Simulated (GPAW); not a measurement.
# Zinc-blende GaN: the rise of the dielectric function over the RPA from a bootstrap exchange-correlation kernel

The refractive index of a transparent layer sets its optical thickness, and so the design of any mirror or waveguide built from it. A calculation in the random-phase approximation (RPA) omits the attraction between the excited electron and the hole it leaves, which tends to make the index too low once the gap has been corrected. A kernel $-\alpha/q^2$ is the cheapest way to put some of this attraction back. How much does it add in GaN, at zero frequency and below the absorption edge?

The crystal here is the cubic, zinc-blende form, not the more common wurtzite form; the gap is direct in both. "Zero frequency" refers to the electrons alone, with the ions held still; in a polar crystal the lattice adds a further part to the true static constant.

## From the Dyson equation to a closed form

We use Hartree atomic units, in which $\alpha$ is a pure number. The response without the long-range Coulomb term obeys

$$\bar\chi=\chi_0+\chi_0(\bar v+f_{xc})\bar\chi,\qquad \varepsilon=1-v_0\bar\chi_{00},\qquad v_0=\frac{4\pi}{q^2}.$$

Here $\chi_0$ is the response of independent particles, and $\bar v$ is the Coulomb interaction without its long-range component. Setting $f_{xc}=0$ gives the RPA with local fields.

The first approximation is to let $f_{xc}=-\alpha/q^2$ act on the head of the matrix alone, the element with both reciprocal-lattice vectors zero. The head then closes on itself exactly:

$$\frac{1}{\bar\chi_{00}}=\frac{1}{\bar\chi_{00}^{RPA}}-f_{xc}
\quad\Rightarrow\quad
\varepsilon-1=\frac{\varepsilon_{RPA}-1}{1-\dfrac{\alpha}{4\pi}(\varepsilon_{RPA}-1)}.$$

The second approximation fixes $\alpha$ by the bootstrap condition $f_{xc}=\varepsilon^{-1}(0)/\chi_0(0)$ and keeps it at all frequencies. With $x=\varepsilon_{RPA}(0)-1$ and $x_0=\varepsilon_{IP}(0)-1$, the latter without local fields,

$$\frac{\alpha}{4\pi}=\frac{1}{\varepsilon(0)\,x_0},\qquad
x_0\varepsilon^2-(x+x_0+xx_0)\,\varepsilon+x=0 .$$

The product of the two roots is $x/x_0$, which is below one when local fields reduce the response. The smaller root is therefore below one, and the larger is the physical one. A third, optional approximation sets $x_0\approx x$, which leaves $(\varepsilon-1)^2=\varepsilon x$.

Inserting $\alpha$ into the closed form at zero frequency also gives the rise directly:

$$\varepsilon(0)-\varepsilon_{RPA}(0)=\frac{x}{x_0}\left(1-\frac{1}{\varepsilon(0)}\right).$$

Both factors are below one, so the static rise stays under one unit. For a large dielectric constant it tends to $x/x_0$, and to exactly one if the RPA constant replaces the independent-particle one in the kernel's denominator, so that $x_0$ becomes $x$.

## Input for GaN

| quantity | symbol | value | unit | origin |
| --- | --- | --- | --- | --- |
| origin of the cell | $\text{cell}$ | relaxed in a database (semilocal DFT) | – | structure |
| k-point mesh of the calculation | $\mathbf{k}$ | 16×16×16 | – | setting of the run |
| cutoff for local fields | $E_{LF}$ | 50 | eV | setting of the run |
| Lorentzian broadening of the spectrum | $\eta$ | 0.1 | eV | setting of the run |
| least direct gap on the mesh, scissors shift included | $E_g^{dir}$ | 3.492 | eV | computed [1] |
| scissors shift in both calculations | $\Delta$ | 2 | eV | chosen condition |
| static RPA dielectric constant with local fields | $\varepsilon_{RPA}(0)$ | 4.948 | – | computed [2] |
| photon energy below the edge | $E_b$ | 2.432 | eV | chosen condition |
| RPA ε₁ there | $\varepsilon_{RPA}(E_b)$ | 5.428 | – | computed [2] |
| static constant without local fields (independent particles) | $\varepsilon_{IP}(0)$ | 5.110 | – | computed [2] |

[1] Computed: GPAW 26.7.0, DFT, LDA, plane-wave PAW (GPAW data sets), scalar-relativistic, bands on a dense mesh at fixed density.

[2] Computed: GPAW 26.7.0, DFT, LDA, plane-wave PAW (GPAW data sets), scalar-relativistic, linear-response TDDFT, optical limit.

The gap contains a chosen shift of 2 eV, so it is a condition of the example and not a prediction.

## The static constant

The two susceptibilities are

$$x=4.948-1=3.948,\qquad x_0=5.110-1=4.110 .$$

The short route, with $x_0\approx x$, gives

$$\varepsilon^{(1)}(0)=1+\frac{3.948}{2}+\sqrt{\frac{3.948^2}{4}+3.948}=1+\frac{3.948}{2}+2.801=5.775 .$$

Keeping $x_0$, the linear coefficient is

$$b=x+x_0+xx_0=3.948+4.110+3.948\times4.110=24.28,$$

and the larger root is

$$\varepsilon(0)=\frac{24.28+\sqrt{24.28^2-4\times3.948\times4.110}}{2\times4.110}=\frac{24.28+22.90}{2\times4.110}=5.740 .$$

The rise over the RPA and the strength of the kernel follow:

$$\delta\varepsilon=5.740-4.948=0.792,\qquad
\alpha=\frac{4\pi}{5.740\times4.110}=0.533 .$$

## Below the edge

The photon energy $E_b=2.432$ eV lies 1.060 eV under the least direct gap, about ten times the broadening. The imaginary part of $\varepsilon_{RPA}$ is small there and affects the real part only in second order, so we use the real part alone:

$$\varepsilon(E_b)=1+\frac{5.428-1}{1-\dfrac{0.533\times(5.428-1)}{4\pi}}=1+\frac{4.428}{0.8122}=6.452,$$

$$n(E_b)=\sqrt{6.452}=2.540 .$$

The rise is now $6.452-5.428=1.024$. It exceeds the static rise because, at fixed small $\alpha$, the closed form adds an amount that grows roughly as the square of $\varepsilon_{RPA}-1$. The bound of one unit applies only at zero frequency, where $\alpha$ was fixed.

## Can this kernel bind an exciton?

A bound state would appear as a zero of the denominator below the edge. This requires

$$\varepsilon_c=1+\frac{4\pi}{\alpha}=1+\frac{4\pi}{0.533}=24.6 .$$

The RPA susceptibility would have to climb to about six times its static value. At a three-dimensional band edge $\varepsilon_{RPA}$ has only a finite cusp, and the onset at the direct gap of GaN is weak, with one light conduction band taking part. We therefore argue that this kernel binds nothing here. Real GaN does have weakly bound excitons just under the edge.

| step | symbol | value | unit |
| --- | --- | --- | --- |
| static RPA susceptibility | $x$ | 3.948 | – |
| independent-particle susceptibility | $x_0$ | 4.110 | – |
| static constant, bootstrap with ε₀ ≈ ε_RPA | $\varepsilon^{(1)}(0)$ | 5.775 | – |
| linear coefficient of the quadratic | $b$ | 24.28 | – |
| static constant, bootstrap with ε₀ kept | $\varepsilon(0)$ | 5.740 | – |
| strength of the kernel | $\alpha$ | 0.533 | – |
| rise over the RPA | $\delta\varepsilon$ | 0.792 | – |
| ε₁ at the chosen energy with the kernel | $\varepsilon(E_b)$ | 6.452 | – |
| refractive index there | $n(E_b)$ | 2.540 | – |
| RPA ε₁ needed for a bound exciton | $\varepsilon_c$ | 24.6 | – |

## Against the full matrix solution

| quantity | this estimate | held against | unit | estimate less reference |
| --- | --- | --- | --- | --- |
| static constant, against the full matrix solution with the kernel on all reciprocal-lattice vectors | 5.740 | 5.752 (a) | – | −0.012 (−0.2 %) |
| static constant with ε₀ ≈ ε_RPA, same reference | 5.775 | 5.752 (a) | – | +0.023 (+0.4 %) |
| rise over the RPA | 0.792 | 0.804 (a) | – | −0.012 (−1.5 %) |
| ε₁ below the edge | 6.452 | 6.462 (a) | – | −0.010 (−0.2 %) |

(a) Full calculation, as in [2].

The reference is a computed one: the same LDA bands, shift and type of kernel, but with the kernel acting on all reciprocal-lattice vectors. The close agreement tests the head-only approximation and says little about how well the bootstrap describes GaN. Most of the answer was already present in the two computed constants put in.

The closed form is low by 0.012 at zero frequency. The sign is the one expected: on the finite reciprocal-lattice vectors the kernel weakens the local fields, which lets the full constant rise. The size is plausible too. Local fields lower the constant by $5.110-4.948\approx0.16$, so undoing less than a tenth of that reduction is enough.

The short route errs the other way. Replacing $x_0$ by the smaller $x$ strengthens the kernel and adds 0.035, part of which is cancelled by the head-only error. Its miss of $+0.023$ is thus the remainder of two opposite errors.

## How far to trust it, and what comes next

For this GaN model the kernel raises the dielectric function by 0.79 at zero frequency, or 16 %, and by 1.02 at 2.432 eV, or 19 %. As a shortcut to the full bootstrap calculation, the closed form is reliable here to a few tenths of a per cent in $\varepsilon$. It would be less so where local fields are strong.

As a description of the electron-hole attraction it is much cruder. The formula for the static rise gives nearly the same value, a little under one unit, for every semiconductor with a large dielectric constant and weak local fields, however strongly its electrons and holes attract. Nor can one static $\alpha$ produce a series of bound states.

The next calculation would be the Bethe–Salpeter equation on the same shifted bands, with the screened attraction treated explicitly. Like the kernel, it would raise $\varepsilon$ below the edge relative to the RPA. Close under the edge we expect it to lie above the present result as well, because the bound excitons gather strength there.

Wall times in the study that this comes from, which may hold more runs than are used here (GPAW, LDA, GaN, 2 atoms, cutoff 400 eV), all on 1 thread of Arm Neoverse V1, shared host:

| run | k-mesh | local-field cutoff | runs | wall time |
| --- | --- | --- | --- | --- |
| SCF | 9×9×9 | – | 1 | 3.4 s |
| states at fixed density | 16×16×16 | – | 1 | 19 s |
| dielectric function | 16×16×16 | 50 eV | 2 | 3.9 to 4 s each |

Each time is that of one step. Some steps read the files of earlier runs, which need not all be listed here.

[Starting structures of one or more of these runs were taken from the Materials Project.]
